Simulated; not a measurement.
# How SrBi2O6 absorbs and reflects light, part 2 of 3

Wanted: where SrBi2O6 starts to absorb, how strongly, and its refractive index.

DFT, PBE, plane-wave PAW, default files, scalar-relativistic, independent-particle optical response without local fields.

So far. Step 2 (Ground state and bands): There is a gap, 1.52 eV on the path, so no carriers' term is needed. The cell is left with a pressure of 5.0 GPa and forces up to 0.12 eV/Å, as it stands unrelaxed at this level.

### 3. Spectrum

With the density converged, the vertical transitions are summed over the zone.

This step: DFT, PBE, plane-wave PAW, default files, scalar-relativistic, independent-particle optical response without local fields.

File input.yaml:

```yaml
crystal:
  lattice:
    - [5.5406, 0.0, 0.0]
    - [-2.7703, 4.7983003522, 0.0]
    - [0.0, 0.0, 5.34]
  atoms:
    - { symbol: Bi, position: [0.6666666667, 0.3333333333, 0.5] }
    - { symbol: Bi, position: [0.3333333333, 0.6666666667, 0.5] }
    - { symbol: Sr, position: [0.0, 0.0, 0.0] }
    - { symbol: O, position: [0.6278, 0.6278, 0.7236] }
    - { symbol: O, position: [0.3722, 0.0, 0.7236] }
    - { symbol: O, position: [0.0, 0.3722, 0.7236] }
    - { symbol: O, position: [0.3722, 0.3722, 0.2764] }
    - { symbol: O, position: [0.0, 0.6278, 0.2764] }
    - { symbol: O, position: [0.6278, 0.0, 0.2764] }
kpoints:
  mp_grid: { grid: [5, 5, 4] }
scf:
  occupations: { method: fixed }
hamiltonian:
  xc: pbe
  pseudopotentials: { kind: paw }
output:
  optics:
    e_range: [0, 14]
    de: 0.05
    sigma: 0.1
    nscf_kmesh: { grid: [6, 6, 4] }
    bands: { spectra_wanted_up_to: 14 }
```

Command:

```sh
$ dft run input.yaml --threads 4 --pin off --max-ram 8192MiB --backend cpu --events-out ev --progress --plain --runs-dir out
```

Numbers of over 12 decimals in the logs are rounded to 6 here.

The log of the run:

```text
[...]
Crystal: 9 atoms, lattice volume = 141.966 Å³
Basis set: ecut = 420 eV, 2777 PW (Γ)
Bands: 47, of which v1, the nominal top of the filled ones, is band 38 counted from 1 (37 counted from 0)
Symmetry: 12 space group operations
[...]
k-points: 17 of 100
[...]
SCF iter   1: F=—  HF=-31739.221080 eV  |F-HF|=—  |Δ(HF+E_count)|=         —  Δρ=2.03e-3  dr2=2.21e-3  ethr=1.77e-3  ⟨swp⟩=5.2  Hψ=3108  notcnv=0  defer=110
[...]
SCF iter  10: F=-31739.227358 eV  HF=-31739.227358 eV  |F-HF|=0.00e0  |Δ(HF+E_count)|=    0.00e0  Δρ=2.98e-8  dr2=8.94e-13  ethr=1.00e-12  ⟨swp⟩=13.4  Hψ=3787  notcnv=0
SCF 1 converged in 10 iterations: F = -31739.227358 eV  dr2 = 8.94e-13
[...]
NSCF: frozen V_eff on 24 k-points
output.optics: what the bands over the 83 summed would add to eps1, eps2 and the energy-loss function is held between a lower and an upper bound (8 Lanczos steps). eps1, eps2 and their loss function (loss_summed_bands) are given on every row as the summed bands alone make them. Along an axis, on a row where the two bounds hold the loss function to about 1 % of the greater of itself and 0.5 % of |1/eps|, its cell (loss_completed) is given, with the completed eps1 and eps2 that it is formed of (a cell that is left empty reads nan in the table and null in the record). The two bounds hold it so along every axis on all 281 rows up to 14.000 eV. [rest of the remark cut]
SCF converged after 10 iterations
Free energy (F): -31739.227358 eV
[...]
Internal energy: -31739.227358 eV  (E = F + TS)
E sigma→0 (E₀):  -31739.227358 eV
Fermi energy:    6.346917 eV
[...]
--- Band table (eV; the first three rows and the last of 17) ---
  k-point 0: bands = [... 34 lower, 5.9983, 6.0412, 6.1172, 6.1172, 7.8078, 9.7905, 12.9854, 14.0888, ... 5 higher]
  k-point 1: bands = [... 34 lower, 6.0420, 6.0420, 6.1490, 6.1490, 8.3046, 9.9419, 12.6398, 14.2495, ... 5 higher]
  k-point 2: bands = [... 34 lower, 5.9467, 5.9467, 6.2390, 6.2390, 8.7189, 10.0916, 12.3489, 14.4709, ... 5 higher]
  k-point 16: bands = [... 34 lower, 5.8494, 5.9113, 6.0813, 6.3469, 9.2049, 9.4153, 13.6266, 13.6479, ... 5 higher]
```

The job ended after 88 s (4 threads of Intel Xeon Platinum 8488C (Sapphire Rapids), shared host; peak memory 1.6 GiB).

Read-outs, printed or worked out from the files:

| Property | Result |
| --- | --- |
| electronic dielectric constant ε∞, mean over x, y and z (by symmetry where fewer were run) | 5.022 |
| absorption onset, first axis (α over 10⁴ cm⁻¹, or the direct gap if that lies higher) | 1.796 eV |
| main peak of Im epsilon, first axis | 7.302 eV |
| photocurrent from vertical transitions in a film 500 nm thick on a perfect mirror (two passes), AM1.5G, no front reflection, all carriers collected | 19.59 mA/cm² |
| least direct gap on the mesh | 1.691 eV |
| bands summed | 83 |
| spectra valid up to | 24.17 eV |
| program's estimate of the k-sum error in Im epsilon | 0.07 % |
| electrons in the f-sum | 44.00 |

The Im ε has structure finer than the step of the table below, so its rows give means over 0.5 eV, whole bins alone (the curve runs from 0 to 14 eV). Peaks (eV: height): E ∥ x or y 3.40: 3.65, 5.10: 3.78, 6.20: 4.43, 7.30: 8.48; E ∥ z 3.05: 3.86, 5.85: 2.33, 7.45: 10.0, 10.95: 3.42.

Im ε against photon energy; means over each step:

```
photon energy (eV)  E ∥ x or y   E ∥ z
               1.0           0       0
               1.5      0.0317  0.0244
               2.0       0.536   0.683
               2.5        1.96    1.86
               3.0        3.31    3.41
               3.5        3.19    2.70
               4.0        1.27    2.44
               4.5        1.82    2.24
               5.0        3.09    1.11
               5.5        2.86    1.11
               6.0        3.38    1.95
               6.5        3.51    1.27
               7.0        6.61    3.58
               7.5        7.13    8.63
               8.0        4.93    5.33
               8.5        3.07    3.11
               9.0        2.61    2.79
               9.5        1.89    3.46
              10.0        1.91    2.42
              10.5        1.86    2.53
              11.0        2.03    2.78
              11.5        1.97    1.59
              12.0        1.97    1.82
              12.5        2.06    1.20
              13.0        2.11    1.20
              13.5        1.85    1.34
```

The Re ε by photon energy:

```
photon energy (eV)  E ∥ x or y    E ∥ z
               0.0        5.12     4.83
               0.5        5.16     4.88
               1.0        5.32     5.03
               1.5        5.71     5.42
               2.0        6.41     6.04
               2.5        6.73      6.5
               3.0        5.44     5.29
               3.5        3.69     3.70
               4.0        3.95     3.54
               4.5        5.37     2.92
               5.0        5.62     3.38
               5.5        4.62     4.62
               6.0        5.15     3.99
               6.5        5.05     4.62
               7.0        5.46     7.98
               7.5       0.250     3.60
               8.0      -0.237   -0.433
               8.5     -0.0384    0.225
               9.0      -0.165     1.28
               9.5       0.458     1.19
              10.0       0.767    0.101
              10.5       0.853    0.926
              11.0        1.20  -0.0757
              11.5       0.723    0.320
              12.0        1.03    0.663
              12.5        1.26    0.390
              13.0       0.680     1.26
              13.5       0.376    0.945
              14.0       0.366     1.45
```

The reflectivity at normal incidence has structure finer than the step of the table below, so its rows give means over 0.25 eV, whole bins alone (the curve runs from 0 to 14 eV). Peaks (eV: height): E ∥ x or y 2.900: 21.9, 5.050: 21.1, 6.200: 22.6, 7.500: 36.2, 11.350: 14.4, 13.400: 15.5; E ∥ z 2.950: 21.5, 7.850: 38.5, 9.800: 24.3, 11.100: 27.7, 12.300: 16.9, 13.300: 9.69.

Reflectivity at normal incidence against photon energy; means over each step:

```
photon energy (eV)  E ∥ x or y (%)  E ∥ z (%)
              0.25            15.0       14.1
              0.50            15.1       14.2
              0.75            15.3       14.4
              1.00            15.6       14.7
              1.25            16.1       15.2
              1.50            16.9       16.0
              1.75            18.0       17.4
              2.00            19.0       18.0
              2.25            20.5       18.9
              2.50            20.9       20.2
              2.75            21.6       20.8
              3.00            21.0       21.0
              3.25            19.9       18.0
              3.50            18.1       15.5
              3.75            12.4       14.9
              4.00            12.1       14.9
              4.25            15.1       13.8
              4.50            17.5       13.7
              4.75            18.2       9.35
              5.00            20.4       9.85
              5.25            18.3       10.7
              5.50            17.5       13.8
              5.75            18.2       16.1
              6.00            19.7       14.2
              6.25            21.0       14.4
              6.50            19.0       14.5
              6.75            24.7       19.4
              7.00            28.9       25.9
              7.25            33.4       29.5
              7.50            35.6       36.3
              7.75            32.6       37.6
              8.00            32.9       32.4
              8.25            33.1       28.8
              8.50            24.9       22.6
              8.75            23.7       16.5
              9.00            24.0       16.1
              9.25            19.3       16.6
              9.50            14.4       20.6
              9.75            12.5       23.6
             10.00            12.4       19.6
             10.25            11.5       12.5
             10.50            11.5       15.7
             10.75            9.74       16.8
             11.00            11.6       24.8
             11.25            13.4       21.2
             11.50            12.3       14.3
             11.75            10.5       10.2
             12.00            12.1       13.1
             12.25            11.3       15.7
             12.50            11.4       10.5
             12.75            14.8       5.31
             13.00            14.3       5.28
             13.25            14.9       8.61
             13.50            15.3       7.07
             13.75            14.1       5.60
```

Values under 1 per cm are given as 1. Absorption coefficient against photon energy:

```
photon energy (eV)  E ∥ x or y (1/cm)  E ∥ z (1/cm)
             0.000                  1             1
             0.500                  1             1
             1.000                  1             1
             1.500               18.5          3.25
             2.000              18330         29283
             2.500              95087         93464
             3.000              2.2e5         2.4e5
             3.500              3.0e5         2.3e5
             4.000              1.0e5         2.7e5
             4.500              2.0e5         3.2e5
             5.000              3.4e5         1.4e5
             5.500              3.4e5         1.2e5
             6.000              3.9e5         2.8e5
             6.500              3.9e5         1.8e5
             7.000              8.9e5         5.1e5
             7.500              1.4e6         1.4e6
             8.000              1.3e6         1.3e6
             8.500              1.0e6         1.0e6
             9.000              1.1e6         8.7e5
             9.500              8.2e5         1.1e6
            10.000              8.1e5         1.1e6
            10.500              8.2e5         1.0e6
            11.000              8.7e5         1.4e6
            11.500              9.2e5         9.7e5
            12.000              9.8e5         1.0e6
            12.500              9.3e5         7.7e5
            13.000              1.1e6         6.1e5
            13.500              1.2e6         7.6e5
            14.000              1.0e6         7.1e5
```

Refractive index n and extinction k against photon energy:

```
photon energy (eV)  n, E ∥ x or y  k, E ∥ x or y  n, E ∥ z  k, E ∥ z
               0.0           2.26              0      2.20         0
               0.5           2.27              0      2.21         0
               1.0           2.31              0      2.24         0
               1.5           2.39         1.2e-4      2.33    2.1e-5
               2.0           2.53         0.0904      2.46     0.144
               2.5           2.62          0.375      2.58     0.369
               3.0           2.44          0.733      2.43     0.784
               3.5           2.10          0.848      2.03     0.645
               4.0           2.00          0.252      2.00     0.665
               4.5           2.36          0.428      1.85     0.710
               5.0           2.46          0.667      1.86     0.284
               5.5           2.23          0.607      2.16     0.222
               6.0           2.36          0.646      2.05     0.453
               6.5           2.32          0.590      2.17     0.266
               7.0           2.65           1.26      2.92     0.724
               7.5           1.94           1.88      2.66      1.87
               8.0           1.55           1.63      1.44      1.58
               8.5           1.20           1.21      1.29      1.20
               9.0           1.12           1.19      1.48     0.955
               9.5           1.09          0.856      1.58      1.15
              10.0           1.19          0.802      1.10      1.05
              10.5           1.20          0.773      1.35     0.946
              11.0           1.34          0.777      1.27      1.30
              11.5           1.16          0.792      1.00     0.831
              12.0           1.30          0.802      1.17     0.842
              12.5           1.34          0.730     0.874     0.611
              13.0           1.20          0.868      1.21     0.463
              13.5           1.07          0.872      1.12     0.554
              14.0          0.942          0.722      1.30     0.501
```

At chosen wavelengths:

```
wavelength (nm)  n xy   k xy  R (%) xy     1/α xy   n z    k z  R (%) z      1/α z
           1550  2.29  0.000      15.4  over 1 mm  2.23  0.000     14.4  over 1 mm
           1064  2.33  0.000      15.9  over 1 mm  2.26  0.000     15.0  over 1 mm
            800  2.41  0.001      17.0      74 µm  2.34  0.000     16.2     298 µm
            633  2.52  0.084      18.7     597 nm  2.46  0.134     17.9     375 nm
            532  2.64  0.284      20.8     149 nm  2.54  0.239     19.3     177 nm
            248  2.46  0.666      20.8      30 nm  1.86  0.284      9.9      69 nm
            193  2.17  0.665      17.3      23 nm  2.11  0.330     13.7      47 nm
```

A film 1 µm thick would pass 2 % of daylight and look red, dark in transmission (x = 0.640, y = 0.359). A larger true gap would move the edge to shorter wavelengths and change the colour.

At 1064 nm the birefringence n(z) − n(x) is -0.064: the crystal is uniaxial negative at this level.

The f-sum over the summed bands holds 44.0 of the cell's 76 electrons outside the frozen cores, 40 of which lie in bands more than 12 eV below the Fermi level, whose transitions come at higher energies. Up to 14 eV the strength has a mean oscillator energy of 6.9 eV, and these transitions give 84 % of ε∞ − 1 along x; the rest comes from higher ones.

(Part 2 of 3 ends here.)

[Logs are printed without paths, hosts, clocks, repeated set-up lines and the standing remarks that a program may print on its own settings, such as how far it seeks lower states.]

[Hosts, paths, dates, database ids (printed as entryN), source tags and the programs' standing remarks are cut or masked in the printed files.]
